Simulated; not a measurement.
# Mo_V (−1) in a 28-atom cell of NaCaVO4 (Cmcm), part 2 of 2

How does the lattice of NaCaVO4 (Cmcm) respond to Mo_V at charge −1, and which states lie at the filling edge? The model is a cell of 28 host atoms with 1 V taken out and 1 Mo put in.

Plane-wave PAW DFT, PBEsol; relaxation and single points of a defect supercell at fixed charge in a uniform background.

So far: The starting structure; Relaxing the atoms, PBEsol.

## 3. Levels and charges at this geometry

Level of this step: plane-wave PAW DFT, PBEsol; single point of a charged defect supercell on the structure relaxed with PBEsol; PAW set soft_1.

The relaxed structure is kept and the sampling changed to a 2×2×2 shifted mesh. This run also reports how far each state near the gap is spread, and the spin density at the nuclei.

The sampling is now a 2×2×2 shifted mesh.

Input file qm1_M2.point/input.yaml:

```yaml
crystal:
  checkpoint: "../qm1_M2.relax.run"
  host: checkpoint
total_charge: -1
basis:
  ecutwfc: 420
  xc_grid: 2
hamiltonian:
  xc: pbesol
  pseudopotentials: { kind: paw, paw: { folder: soft_1 }, xc_functional: pbe }
kpoints:
  mp_grid: { grid: [2, 2, 2], shift: [0.5, 0.5, 0.5] }
magnetization:
  spin_polarized: true
  initial_magnetization: 2
  spin_locking: { lock_magnetization: hard }
scf:
  occupations: { method: fermi_dirac, width: 0.01 }
  max_iter: 100
output:
  forces: true
  eigenvalues: true
  charged_corrections:
    epsilon: [3.41, 3.4, 3.29]
    static_epsilon: [23.61, 8.76, 7.34]
    defect_position: [0.5, 0.352057, 0.25]
  eigenstates: { localisation: true }
  populations: true
  efg: {}
checkpoint:
  read: "../qm1_M2.relax.run"
  write: "../qm1_M2.point.run"
  compress: false
  write_wavefunctions: false
  write_every: 100000
```

The run is started by

```sh
$ dft run input.yaml --threads 4 --pin off --max-ram 15073MiB --backend cpu --events-out ev --progress --plain --runs-dir out
```

Numbers of over 12 decimals in the logs are rounded to 6 here.

What it wrote:

```text
[...]
crystal.checkpoint: the structure is that of <dir>, a `relax` run, at its step 12: its result, under pbesol at a charge of -1 e; 28 atoms read, 1 with a starting moment; crystal.structure_sha256 for this input is
Mo: output.efg is read without spin–orbit coupling, which moves field gradients at and beside such atoms by some per cent and up to a factor of two; PAW files take it under magnetization.noncollinear and magnetization.spin_orbit
[...]
Crystal: 28 atoms, lattice volume = 384.635 Å³
Basis set: ecut = 420 eV, 7527 PW (Γ), exchange–correlation on 80×128×96 points (8 copies of the dense FFT grid, shifted against one another)
Bands: 142, of which v1, the nominal top of the filled ones, is band 113 counted from 1 (112 counted from 0)
Symmetry: 1 space group operations
[...]
k-points: 4 of 8 (time reversal used)
[...]
Stability of the state it starts from, as read at its close in the collinear treatment: not read negative (Ritz values of 1 − χ₀K, real part plus size of imaginary part, from 0.80 to 0.87, by its mixing steps under no symmetry); [...]
Starting moments: Σ|m| = 2 μB on 1 of 28 sites; this step starts from the density that it was given
[...]
iter 1 solved again at ethr=5.50e-6 eV; its pass at ethr=3.10e-3 eV (dr2=1.24e-2 eV) is discarded
[...]
SCF iter  18: F=-35627.181837 eV  HF=-35627.181837 eV  |F-HF|=1.99e-9  |Δ(HF+E_count)|=   1.32e-9  Δρ=6.08e-7 (↑6.08e-7 ↓1.85e-7)  dr2=2.53e-9  dr2_m=3.20e-10  M=2.000 μB ∫|m|=2.152 μB  ethr=2.28e-11  ⟨swp⟩=2.0  Hψ=2068  notcnv=0
SCF 1 converged in 18 iterations: F = -35627.181837 eV  dr2 = 2.53e-9
[...]
SCF converged after 18 iterations
[...]
Magnetization: 2.0000 μB (114.0000 up, 112.0000 down)
Absolute magnetization: 2.1617 μB (∫|ρ↑−ρ↓|, with the PAW one-centre terms)
[...]
Per-site moments (μB) at R_I (Å): [(0.00155853, 0.942015), (0.00134201, 0.955470), (0.00296814, 0.956077), [... 25 left out ...]
Free energy (F): -35627.181837 eV
[...]
Internal energy: -35627.178013 eV  (E = F + TS)
E sigma→0 (E₀):  -35627.179925 eV
Entropy (-TS):   -0.003824 eV (-0.137 meV/atom)
Fermi energy:    8.830393 (↑ 8.830393, ↓ 6.889959) eV
[...]
--- Forces (eV/Å), atoms counted from 1 ---
  atom   1  Na    -0.00017880    -0.00172292    -0.00415440
  atom   2  Na     0.00411052     0.00300294     0.00133023
  atom   3  Na     0.00313480    -0.00188333    -0.00391484
  atom   4  Na     0.00375206     0.00216024     0.00200504
  [... 7 atoms left out ...]
  atom  12  Mo     0.03851963     0.00697102     0.02694369
  [... 1 atom left out ...]
  atom  14  O     -0.00451591    -0.00621539    -0.01019502
  atom  15  O     -0.02222267    -0.00133768     0.00479446
  [... 1 atom left out ...]
  atom  17  O     -0.04177239     0.01584979     0.01115016
  [... 2 atoms left out ...]
  atom  20  O     -0.01448281     0.02015469    -0.02925287
  [... 2 atoms left out ...]
  atom  23  O      0.01410271     0.01687986    -0.01594990
  [... 4 atoms left out ...]
  atom  28  O     -0.03413509    -0.04447994    -0.00028560
  max |Σ_I F_I| component: 3.47e-6 eV/Å
--- PAW observables at the nuclei: V_zz in 10²¹ V/m², potentials from the cell's mean, atoms counted from 1 ---
  [... 2 lines on atoms farther from the defect left out ...]
  atom   2  Na V_zz =    -1.048378   η = 0.6563   by run symmetry: allowed
            electrostatic potential = -978.610981 V   contact ρ = 5895.110958 e/Å³   contact ρ_s (e/Å³): all electrons +0.043832, valence +0.042669
  atom   3  Na V_zz =    -1.283208   η = 0.3723   by run symmetry: allowed
[...]
atom   4  Na V_zz =    -1.740930   η = 0.3488   by run symmetry: allowed
[...]
atom  12  Mo V_zz =    +2.643875   η = 0.7063   by run symmetry: allowed
[...]
atom  14  O  V_zz =    -2.230711   η = 0.9207   by run symmetry: allowed
[...]
atom  15  O  V_zz =    +1.193205   η = 0.7757   by run symmetry: allowed
[...]
atom  17  O  V_zz =    +1.194635   η = 0.9918   by run symmetry: allowed
[...]
atom  20  O  V_zz =    -2.417527   η = 0.7903   by run symmetry: allowed
[...]
atom  23  O  V_zz =    -2.652822   η = 0.9235   by run symmetry: allowed
[...]
atom  28  O  V_zz =    +2.624273   η = 0.9254   by run symmetry: allowed
[...]
F Makov-Payne    = n/a  (the rows are of the electrons' constant alone; dft place-levels tells what screens the charge)
[...]
--- Band table (eV; the first three rows and the last of 8) ---
[...]
[... further k-points left out ...]
--- Löwdin populations: 28 sites ---
  site symbol       q [e]    m [muB]
     0     Na      8.2933     0.0096
     1     Na      8.2942     0.0050
     2     Na      8.2989     0.0133
     3     Na      8.2954     0.0111
  [... 7 atoms left out ...]
    11     Mo     12.7025     0.7483
  [... 1 atom left out ...]
    13      O      6.7773     0.0581
    14      O      6.8690    -0.0029
  [... 1 atom left out ...]
    16      O      6.8696    -0.0022
  [... 2 atoms left out ...]
    19      O      6.7745     0.0552
  [... 2 atoms left out ...]
    22      O      6.8849     0.0503
  [... 4 atoms left out ...]
    27      O      6.8839     0.0537
  spilling = 0.007869 (of n_electrons = 226.000000)
```

Wall time 39 s (4 threads of Arm Neoverse V1, shared host); peak memory 1.4 GiB.

Under PBEsol at a 2×2×2 shifted mesh the largest force component on this structure is 0.06 eV/Å.

States next to the filling edge at the first k-point, on the run's own zero (eigenstates.tsv). The participation number counts the atoms that a state is spread over, of 28; bands count from 0.

```
spin  band  energy (eV)  occupation  participation  largest share on  share
down   106        4.534        1.00           11.5               O18   0.16
down   107        4.622        1.00           12.3               O19   0.16
down   108        4.674        1.00           10.3               O13   0.19
down   109        4.704        1.00           10.1               O17   0.18
down   110        4.777        1.00            7.9               O17   0.22
down   111        4.823        1.00            5.8               O15   0.31
down   112        8.956        0.00            6.5              Mo12   0.33
down   113        9.092        0.00            5.2               V11   0.35
down   114        9.163        0.00            5.0               V10   0.39
down   115        9.198        0.00            4.7               V11   0.42
down   116        9.251        0.00            7.0              Mo12   0.27
  up   108        4.663        1.00           11.0               O13   0.18
  up   109        4.701        1.00           10.7               O17   0.16
  up   110        4.761        1.00            8.1               O17   0.22
  up   111        4.805        1.00            5.7               O15   0.32
  up   112        8.136        1.00            3.3              Mo12   0.52
  up   113        8.787        0.99            6.7                V9   0.30
  up   114        8.864        0.03            5.4               V11   0.36
  up   115        8.918        0.00            7.5              Mo12   0.23
  up   116        8.963        0.00            6.5               V10   0.29
  up   117        8.997        0.00            8.4                V9   0.23
  up   118        9.033        0.00            7.8                V9   0.22
```

Valence electrons by atom (Löwdin), nearest atoms first, with the excess over far atoms of the same element, which can also hold differences between inequivalent host sites (the log counts sites from 0):

```
atom  distance from the centre (Å)  electrons  excess
Mo12                          0.05     12.703       -
 O14                          1.75      6.777  -0.132
 O20                          1.81      6.775  -0.135
 O28                          1.87      6.884  -0.025
 O23                          1.87      6.885  -0.024
 Na4                          3.15      8.295   0.002
 Na3                          3.33      8.299   0.006
 O15                          3.52      6.869  -0.040
```

The largest moments in the atoms' spheres: Mo12 0.36, V9 0.32, V10 0.18, V11 0.13, O28 0.04, O14 0.04 μB.

Contact couplings A = (2/3) μ0 ge μB gN μN ρs / (2S h), for each element's most abundant magnetic isotope:

```
atom  isotope  distance from the centre (Å)  contact spin density (e/Å³)  A (MHz)
Mo12     95Mo                          0.05                         2.30    -49.8
  V9      51V                          4.93                       -0.262    -22.8
 V10      51V                          4.47                       -0.187    -16.3
 Na3     23Na                          3.33                        0.144     12.6
 V11      51V                          5.46                       -0.139    -12.2
 Na1     23Na                          6.33                        0.107      9.4
 Na4     23Na                          3.15                       0.0951      8.3
 O23      17O                          1.87                       0.0891     -4.0
 O28      17O                          1.87                       0.0872     -3.9
 Na2     23Na                          3.52                       0.0438      3.8
```

## 4. A series in k-mesh

qm1_M2.s0/input.yaml, as its differences from qm1_M2.point/input.yaml of step 3:

```diff
@@ -11,3 +11,3 @@
 kpoints:
-  mp_grid: { grid: [2, 2, 2], shift: [0.5, 0.5, 0.5] }
+  mp_grid: { grid: [1, 1, 1] }
 magnetization:
@@ -26,8 +26,5 @@
     defect_position: [0.5, 0.352057, 0.25]
-  eigenstates: { localisation: true }
-  populations: true
-  efg: {}
 checkpoint:
   read: "../qm1_M2.relax.run"
-  write: "../qm1_M2.point.run"
+  write: "../qm1_M2.s0.run"
   compress: false
```

Single points on the same structure, on Arm Neoverse V1, shared host:

```
            setting  threads  energy less the last (eV)  largest force (eV/Å)  SCF cycles   time  peak memory (GiB)
        1x1x1 Gamma        4                     0.6381                 0.605          18  6.5 s               0.67
1x1x1 quarter point        4                     0.0223                 0.018          10  7.2 s               0.89
  1x1x1 zone corner        4                    -0.4313                 0.328          33  9.4 s                0.8
        2x2x2 Gamma        4                    -0.0137                 0.115          17   33 s                1.7
        3x3x3 Gamma        4                     0.0000                 0.078          19  2 min                2.0
```

From the caveats of place-levels on the PBEsol run of this state at a 2×2×2 shifted mesh, each cut to its opening words:

- charge −1 (2 μB): it parts from the run at its places by a charge that spreads by about 3.1 Å along one vector (1.6 Å or more is wide), by its potential at epsilon [3.41, 3.4, [...]
- charge −1 (2 μB): a band-filling correction moves a carrier to the host's band edge, which changes its energy by -0.135 eV
- charge −1 (2 μB): its alignment with the host at atomic sites is doubtful: the mean over the far sites moves by -0.1398 eV from their farther parts to their nearer, more than [...]
- charge −1 (2 μB): its moments differ from the host's by 1.6 Bohr magnetons in all (their sizes sum to 1.6), and by over 0.25 at 1 of the sites, 1 far from the defect: check that [...]
- charge −1 (2 μB): its displacements don't fall off away from the defect: farther atoms stand 0.051 Å off the host's places

## 5. Results

- charge: −1
- total moment: 2.00 μB, locked in the input
- energy over the lowest state of this charge, uncorrected: 0.10 eV
- energy gained in the first finished relaxation of this state as set up: 2.00 eV, from the randomly displaced start
- largest displacement from the ideal sites: 0.38 Å
- neighbours of Mo12: O 1.80, O 1.80, O 1.85, O 1.85, Na 3.12, Na 3.34 Å
- move of Mo12 off its site: 0.04 Å
- states at the filling edge: filled in part

In words: At charge −1 the cell relaxes by 2.00 eV from its start (a figure that depends in part on that start) in its first finished relaxation; after the last one (PBEsol) atoms stand up to 0.38 Å from the ideal sites. place-levels (PBEsol) holds charge −1 at 2 μB (lowest) and 0 μB (0.11 eV over the lowest), and puts (0/−1) at 3.67 eV (with band filling) above the valence top, with a gap of 3.67 eV. Another run of this charge, with another spin or start, lies 0.10 eV lower under PBEsol at a 2×2×2 shifted mesh, a margin that sampling or further relaxation can turn. The energy fell by 1.999 eV from the randomly displaced start; against the sites as typed, O20 ends farthest off, by 0.38 Å, once the mean shift is taken out. Against a neutral run at the same places, place-levels reads the difference in charge as wide (3.06 Å where it is widest against the cell, wide from 1.60 Å); the carrier so read can be that of either run. Under PBEsol at a 2×2×2 shifted mesh, some levels at the filling edge are filled in part, under a smearing of 0.01 eV. Under PBEsol at a 2×2×2 shifted mesh, the place-levels run that reads this state adds a band-filling term of -0.13 eV, which it does where it finds carriers beyond a band edge of the host. Keep in mind: the images are only 5.8 Å apart; PBEsol makes the gap too small and tends to spread out bound carriers.

[Logs are printed without paths, hosts, clocks, repeated set-up lines and the standing remarks that a program may print on its own settings, such as how far it seeks lower states.]

[Hosts, paths, dates, database ids (printed as entryN), source tags and the programs' standing remarks are cut or masked in the printed files.]

[A defect's name tells the site on which it was built; relaxed atoms can leave that site.]

[For some hosts the program warned that the k-mesh of the response run may be too coarse for force constants and the static dielectric constant; such warnings are not shown here.]
